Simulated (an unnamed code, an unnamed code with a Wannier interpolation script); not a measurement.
# CaMg2Bi2 (P-3m1): what limits a Wannier interpolation of GW, part 2 of 2

Wanted: errors and cost of interpolated bands of CaMg2Bi2 (P-3m1) under coarser or faulty settings.

unnamed code; maximally localised Wannier functions, LDA, plane waves, PAW. Known limits of the many-body steps: not at the basis limit; model gap, bands may invert with spin-orbit coupling; mesh may overstate the screening; screening runs away on this mesh; no spin-orbit coupling; coarse k mesh.

So far. Step 3 (Wannier model on 6×6×2): Near the gap the model misses directly solved bands by 42.2 meV r.m.s. and by 440 meV at most in the window tested. This tests the starting bands, not the corrections carried with them.

## (5) G0W0: 6×6×2 mesh, 559 empty bands, screening to 140 eV

Now the one-shot GW correction: screening in the RPA, then the self-energy of the levels asked for.

This step: G0W0 on LDA, plane waves, PAW.

Contents of input.yaml:

```yaml
crystal:
  lattice:
    - [4.73, 0.0, 0.0]
    - [-2.365, 4.0963001599, 0.0]
    - [0.0, 0.0, 7.68]
  atoms:
    - { symbol: Ca, position: [0.0, 0.0, 0.0] }
    - { symbol: Mg, position: [0.3333333333, 0.6666666667, 0.6299] }
    - { symbol: Mg, position: [0.6666666667, 0.3333333333, 0.3701] }
    - { symbol: Bi, position: [0.3333333333, 0.6666666667, 0.2422] }
    - { symbol: Bi, position: [0.6666666667, 0.3333333333, 0.7578] }
kpoints:
  mp_grid: { grid: [6, 6, 2] }
hamiltonian:
  xc: lda
scf:
  occupations: { method: fixed }
gw:
  n_empty_bands: 559
  ecut_chi: 140.0
  qp_bands: [v6, c2]
  screening: { model: contour_deformation }
```

Run with:

```console
$ dft run input.yaml --threads 4 --pin off --max-ram 18432MiB --backend cpu --events-out ev --progress --plain --runs-dir out
```

Numbers of over 12 decimals in the logs are rounded to 6 here.

What it wrote:

```text
[...]
Crystal: 5 atoms, lattice volume = 148.804 Å³
Basis set: ecut = 420 eV, 2875 PW (Γ)
Bands: 36, of which v1, the nominal top of the filled ones, is band 30 counted from 1 (29 counted from 0)
Symmetry: 12 space group operations
[...]
k-points: 14 of 72
[...]
12    32     10.1172    -8.1819    -5.0090   -14.1904  0.6985    10.9906    11.1168  root ?
[...]
13    29      6.1718   -13.5830     0.9749   -12.3071  0.7186     5.8637     5.8708  root
    13    30      6.1718   -13.5830     0.9749   -12.3071  0.7186     5.8637     5.8708  root
    13    31      9.0800    -6.2497    -4.1872   -10.7645  0.7260     9.4169     9.4076  root
    13    32      9.0800    -6.2497    -4.1872   -10.7645  0.7260     9.4169     9.4076  root
[key lines of the parts left out:]
SCF converged after 7 iterations
Free energy (F): -29750.575336 eV
Fermi energy:    7.442882 eV
```

Run time: 14 min. Hardware: 4 threads of Arm Neoverse V2, shared host; peak memory 2.6 GiB.

The G0W0 gap on the mesh is 1.009 eV.

## (6) G0W0: 3×3×1 mesh, 559 empty bands, screening to 140 eV

input.yaml: that of step 5 with these lines changed.

```diff
@@ -12,3 +12,3 @@
 kpoints:
-  mp_grid: { grid: [6, 6, 2] }
+  mp_grid: { grid: [3, 3, 1] }
 hamiltonian:
```

What it wrote:

```text
[...]
Crystal: 5 atoms, lattice volume = 148.804 Å³
Basis set: ecut = 420 eV, 2875 PW (Γ)
Bands: 36, of which v1, the nominal top of the filled ones, is band 30 counted from 1 (29 counted from 0)
Symmetry: 12 space group operations
[...]
k-points: 3 of 9
[...]
0    32      8.3176    -6.9383    -3.9032   -10.9618  0.7521     8.4383     8.4379  root
[...]
2    29      5.3629   -13.4080     1.7254   -11.3314  0.7164     5.0073     5.0118  root
     2    30      5.4580   -13.3411     1.5281   -11.4502  0.7193     5.0897     5.0952  root
     2    31      8.9983    -5.1217    -4.0485    -9.2109  0.7500     9.0390     9.0390  root
     2    32     10.1302    -8.1111    -5.3002   -14.1948  0.7117    10.9429    10.9137  root
[key lines of the parts left out:]
SCF converged after 7 iterations
Free energy (F): -29750.449236 eV
Fermi energy:    7.490597 eV
```

It took 32 s on 4 threads; peak memory 1.8 GiB; 2 min of CPU time.

The G0W0 gap on the mesh is 0.891 eV.

## (7) G0W0: 6×6×2 mesh, 260 empty bands, screening to 84 eV, plasmon pole

input.yaml: that of step 6 with these lines changed.

```diff
@@ -12,3 +12,3 @@
 kpoints:
-  mp_grid: { grid: [3, 3, 1] }
+  mp_grid: { grid: [6, 6, 2] }
 hamiltonian:
@@ -18,5 +18,5 @@
 gw:
-  n_empty_bands: 559
-  ecut_chi: 140.0
+  n_empty_bands: 260
+  ecut_chi: 84
   qp_bands: [v6, c2]
-  screening: { model: contour_deformation }
+  screening: { model: godby_needs }
```

What it wrote:

```text
[...]
Crystal: 5 atoms, lattice volume = 148.804 Å³
Basis set: ecut = 420 eV, 2875 PW (Γ)
Bands: 36, of which v1, the nominal top of the filled ones, is band 30 counted from 1 (29 counted from 0)
Symmetry: 12 space group operations
[...]
k-points: 14 of 72
[...]
0    32      8.3174    -7.3238    -3.3921   -10.9744  0.7869     8.5765     8.5760  root
[...]
13    29      6.1718   -13.5830     1.0477   -12.3071  0.7749     5.9432     5.9436  root
    13    30      6.1718   -13.5830     1.0477   -12.3071  0.7749     5.9432     5.9436  root
    13    31      9.0800    -6.2497    -4.1033   -10.7645  0.7797     9.4932     9.4916  root
    13    32      9.0800    -6.2497    -4.1033   -10.7645  0.7797     9.4932     9.4916  root
[key lines of the parts left out:]
SCF converged after 7 iterations
Free energy (F): -29750.575336 eV
Fermi energy:    7.442882 eV
```

The job ended after 3.5 min (4 threads; peak memory 1.4 GiB).

The G0W0 gap on the mesh is 1.092 eV.

## (8) Interpolated results

Times are wall times on 4 threads of Arm Neoverse V2, shared host, good to a factor of about two.

```
GW mesh  empty bands  cutoff (eV)            frequency  gap on mesh (eV)  gap over zone (eV)  direct gap (eV)  valence width (eV)  GW time
  6×6×2          559          140  contour deformation             1.009               1.009            1.009               4.307   14 min
  3×3×1          559          140  contour deformation             0.891               0.921            0.921               4.393     32 s
  6×6×2          260           84         plasmon pole             1.092               1.092            1.092               4.627  3.5 min
```

## (9) What came out

* 6×6×2 mesh, 559 empty bands, screening to 140 eV: 1.01 eV
* 3×3×1 mesh, 559 empty bands, screening to 140 eV: 0.92 eV
* 6×6×2 mesh, 260 empty bands, screening to 84 eV, plasmon pole: 1.09 eV

The largest change, −0.09 eV in the gap over the zone, comes with 3×3×1 mesh, 559 empty bands, screening to 140 eV. The first run is a reference, not a converged one, and where a row moves several settings no single cause can be named. Rows on another GW mesh add that mesh's corrections to the bands of the one model. Coarser Wannier mesh (6×6×2): the miss near the gap goes from 4 (the model on 12×12×4) to 42 meV and the total spread from 42.2 to 39.0 Å². With 3×3×1 mesh, 559 empty bands, screening to 140 eV the gap over the zone moves by −0.09 eV and that on the mesh by −0.12 eV. With 6×6×2 mesh, 260 empty bands, screening to 84 eV, plasmon pole the gap over the zone moves by +0.08 eV and that on the mesh by +0.08 eV. Gaps over the zone and on the mesh differ where an edge lies off the mesh, or where a GW run starts from another density: the starting gap over the zone is 0.468 eV, on the GW meshes it is 0.468 eV and 0.438 eV. The 6×6×2 mesh is coarse for this cell (its supercell is 15 Å along the shortest edge). The RPA ε∞ on it, from the LDA start, is 31.80 and 48.33; such meshes misread the long-range screening, most where the gap is narrow. Where an edge is built on 6p states of lead, bismuth or thallium, scalar-relativistic gaps usually stand too wide, by a few tenths to over one eV. The RPA ε∞ on this mesh reaches over 25; with a narrow direct gap a coarse mesh can overstate it, and the correction is then too small. The many-body steps are scalar-relativistic: spin-orbit coupling is not in them.

[Paths, hosts, dates, memory and timing lines, banners, echoed tables and standing remarks are left out of the program output.]

[Logs are printed without paths, hosts, clocks, repeated set-up lines and the standing remarks that a program may print on its own settings, such as how far it seeks lower states.]

[Runs of the session that timed out or met a known fault of the program may be left out.]

[Hosts, paths, dates, database ids (printed as entryN), source tags and the programs' standing remarks are cut or masked in the printed files.]
